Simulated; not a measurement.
# S_i (6-fold void) in SrAl2S4 (Cccm): charge-transition levels and formation energies, part 2 of 2

Aim: at which Fermi levels does S_i (6-fold void) in SrAl2S4 (Cccm) change its charge? The model is a cell of 56 host atoms with 1 S put in.

Place-levels on PBEsol runs: charge-transition levels and formation energies with image-charge correction and potential alignment at the atomic sites.

So far: The starting structure; What was run first; Levels against the band edges, PBEsol.

### Step 3. Levels against the band edges, PBEsol (continued)

Levels between the charges placed, in eV above the valence top:

|  | gap (eV) | (+1/0) | (0/−1) | (−1/−2) |
| --- | --- | --- | --- | --- |
| PBEsol | 3.80 | 0.16 | 2.81 | 1.39 |

Corrections by state:

| charge | moment (μB) | image terms and alignment (eV) | band filling (eV) | ε used | over the lowest of its charge, as the program ranks them, band filling apart (eV) |
| --- | --- | --- | --- | --- | --- |
| +1 | 1.0 | 0.345 | - | principal values (7.92, 8.46, 9.32) | 0.000 |
| 0 | 0.0 | 0.000 | - | - | 0.000 |
| −1 | 1.0 | 0.044 | - | principal values (7.92, 8.46, 9.32) | 0.000 |
| −2 | 0.0 | 0.357 | - | principal values (7.92, 8.46, 9.32) | 0.000 |

The charged structures listed were also run neutral, and place-levels reads from each pair, by the potential or the spins, how wide the charge is by which they differ; that can be the carrier of either run.

| charge | rms radius (Å) | spread where it is widest against the cell (Å) | wide from (Å) | reading |
| --- | --- | --- | --- | --- |
| +1 | 2.0 | 1.44 | 1.60 | narrow |
| −1 | 2.6 | 1.50 | 1.60 | narrow |
| −2 | 4.0 | 2.32 | 1.60 | wide |

The neutral runs of these pairs need not share the spin of the lowest neutral state, and very wide values only mean spread over the cell.

From the program's caveats on the states, each cut to its opening words:

- charge +1 (1 μB): the far atoms show a dipole or second moment of the defect's charge, for which the correction takes or leaves out 0.067 eV: further moments aren't read, and [...]
- charge +1 (1 μB): its displacements don't fall off away from the defect: farther atoms stand 0.055 Å off the host's places
- charge 0: its alignment with the host at atomic sites is doubtful: a part of the defect, S at [0.0784, 0.0963, 0.2533], stands 4.04 Å off the defect's place or the [...]
- charge 0: its displacements don't fall off away from the defect: farther atoms stand 0.094 Å off the host's places
- charge −1 (1 μB): its displacements don't fall off away from the defect: farther atoms stand 0.013 Å off the host's places
- charge −2: it parts from the run at its places by a charge that spreads by about 2.3 Å along one vector (1.6 Å or more is wide), by its potential at epsilon [5.15, 4.65, [...]
- charge −2: its alignment with the host at atomic sites is doubtful: the mean over the far sites moves by +0.1005 eV from their farther parts to their nearer, more than [...]

Chemical potentials of the elements' reference phases, run alike. Formation energies (elemental references), with the Fermi level at the valence top and at the conduction bottom (gap 3.80 eV):

| charge | at valence top (eV) | at conduction bottom (eV) | correction included (eV) |
| --- | --- | --- | --- |
| +1 | 0.97 | 4.77 | 0.34 |
| 0 | 1.13 | 1.13 | 0.00 |
| −1 | 3.94 | 0.14 | 0.04 |
| −2 | 5.33 | -2.27 | 0.36 |

```json
{"Fermi level (eV)": "0.00", "lowest formation energy (eV)": "0.97"}
{"Fermi level (eV)": "0.35", "lowest formation energy (eV)": "1.13"}
{"Fermi level (eV)": "0.69", "lowest formation energy (eV)": "1.13"}
{"Fermi level (eV)": "1.04", "lowest formation energy (eV)": "1.13"}
{"Fermi level (eV)": "1.38", "lowest formation energy (eV)": "1.13"}
{"Fermi level (eV)": "1.73", "lowest formation energy (eV)": "1.13"}
{"Fermi level (eV)": "2.07", "lowest formation energy (eV)": "1.13"}
{"Fermi level (eV)": "2.42", "lowest formation energy (eV)": "0.49"}
{"Fermi level (eV)": "2.76", "lowest formation energy (eV)": "-0.20"}
{"Fermi level (eV)": "3.11", "lowest formation energy (eV)": "-0.89"}
{"Fermi level (eV)": "3.45", "lowest formation energy (eV)": "-1.58"}
{"Fermi level (eV)": "3.80", "lowest formation energy (eV)": "-2.27"}
```

### Step 4. The same at the relaxations' own k-points

The relaxations' own energies give the levels at their sampling, for comparison.

levels.relax_mesh.yaml reads:

```yaml
host:
  run: host.relax.run
  levels_from: { run: edges.relax.run }
states: [qm2.relax.run, qm1_M1.relax.run, q0.relax.run, qp1_M1.relax.run]
chemical_potentials:
  S:
    energy: -884.879081
    dataset: "<sha256 of the dataset>"
```

Run with:

```bash
$ dft place-levels levels.relax_mesh.yaml -- --threads 4 --pin off --max-ram 7536MiB
```

The log of the run:

```text
(+1/0) 0.163 eV above the valence edge, 3.637 eV under the conduction edge
[...]
formation energy of charge +1: +0.953 eV with the Fermi level at the valence edge
formation energy of charge 0: +1.116 eV with the Fermi level at the valence edge
formation energy of charge -1: +3.918 eV with the Fermi level at the valence edge
formation energy of charge -2: +5.319 eV with the Fermi level at the valence edge
  edges by pbesol of host.levels_from (edges.relax.run), its mesh sampled to repeats of 31.24 Å (the valence edge +0.116 eV and the conduction edge -0.173 eV from those of the host's own run), gap 3.800 eV; the host is sampled to repeats of 11.94 Å
[... the lines on each state left out ...]
```

Wall time 0.14 s (4 threads of Arm Neoverse V1, shared host).

Levels between neighbouring charges, in eV above the valence top:

|  | gap (eV) | (+1/0) | (0/−1) | (−1/−2) |
| --- | --- | --- | --- | --- |
| one point at (¼, ¼, ¼) | 3.80 | 0.16 | 2.80 | 1.40 |
| a 2×2×2 shifted mesh | 3.80 | 0.16 | 2.81 | 1.39 |

Going from one point at (¼, ¼, ¼) to a 2×2×2 shifted mesh moves the levels that carry no band-filling term by up to 0.01 eV and formation energies against the elements by up to 0.02 eV.

### Step 5. What a wrong or other choice does

The levels are placed again with one choice changed, to see how much they rest on it.

levels.try0.yaml is levels.point.yaml with these lines changed:

```diff
-epsilon: [5.15, 4.65, 4.64]
-static_epsilon: [9.32, 8.46, 7.92]
+epsilon: 6.39
+static_epsilon: 11.37
```

Run with:

```bash
$ dft place-levels levels.try0.yaml -- --threads 4 --pin off --max-ram 7536MiB
```

The log of the run:

```text
(+1/0) 0.202 eV above the valence edge, 3.598 eV under the conduction edge
[...]
formation energy of charge +1: +0.929 eV with the Fermi level at the valence edge
formation energy of charge 0: +1.131 eV with the Fermi level at the valence edge
formation energy of charge -1: +3.904 eV with the Fermi level at the valence edge
formation energy of charge -2: +5.207 eV with the Fermi level at the valence edge
vertical -2 to 0: no energy, since no alignment is typed
vertical -1 to 0: no energy, since no alignment is typed
vertical +1 to 0: no energy, since no alignment is typed
[...]
[... the lines on each state left out ...]
```

Wall time 0.42 s (4 threads of Arm Neoverse V1, shared host).

The change: single dielectric constants in place of the tensors, a third over their means.

Levels in eV above the valence top; the changed ones are not the defect's:

|  | gap (eV) | (+1/0) | (0/−1) | (−1/−2) |
| --- | --- | --- | --- | --- |
| changed | 3.80 | 0.20 | 2.77 | 1.30 |
| as set up | 3.80 | 0.16 | 2.81 | 1.39 |

The largest shift is 0.09 eV.

### Step 6. Summary of results

```
gap of the host                                                             : 3.80 eV (PBEsol)
level (plus 1/0)                                                            : 0.16 eV above the valence top
level (0/minus 1)                                                           : 2.81 eV above the valence top, not a change between lowest states
level (minus 1/minus 2)                                                     : 1.39 eV above the valence top, not a change between lowest states
level (0/minus 2)                                                           : 2.10 eV above the valence top
lowest of the charges placed, just above the valence top (0.02 eV)          : +1
lowest of the charges placed, just below the conduction bottom (0.02 eV)    : −2
lowest formation energy at mid-gap of the charges run, elemental references : 1.13 eV
```

In words: Of the charges placed (−2, −1, 0 and +1), the lowest changes at 0.16 eV (+1/0) and 2.10 eV (0/−2) above the valence top, in a gap of 3.80 eV. (+1/0) lies nearer to a band edge than the share of the finite-size correction in it (0.34 eV), and that correction holds for a localised charge alone. (0/−2) passes over charge −1, which lies 0.71 eV above the two there; a lower structure or spin state of it, if missed, would change that. Charges above +1 and below −2 were not placed, so these runs say nothing of levels that involve them. States placed: +1 at 1 μB; 0 at 0 μB; −1 at 1 μB; −2 at 0 μB. Other spin states or structures, where not listed, weren't placed. At charge 0 and +1 the atom put in ends up to 2.0 Å from its starting place, so the name tells the start alone and the levels can join different sites. Going from one point at (¼, ¼, ¼) to a 2×2×2 shifted mesh moves the levels that carry no band-filling term by up to 0.01 eV and formation energies against the elements by up to 0.02 eV. The program doubts the alignment of potentials for at least one state, a sign that the cell is small. Keep in mind: PBEsol makes the gap too small and tends to spread out bound carriers.

[Logs are printed without paths, hosts, clocks, repeated set-up lines and the standing remarks that a program may print on its own settings, such as how far it seeks lower states.]

[Hosts, paths, dates, database ids (printed as entryN), source tags and the programs' standing remarks are cut or masked in the printed files.]

[Where a table of states has a column of steps, it counts the stored structures, which are thinned; the runs took as many ionic steps or more.]

[A defect's name tells the site on which it was built; relaxed atoms can leave that site.]

[For some hosts the program warned that the k-mesh of the response run may be too coarse for force constants and the static dielectric constant; such warnings are not shown here.]
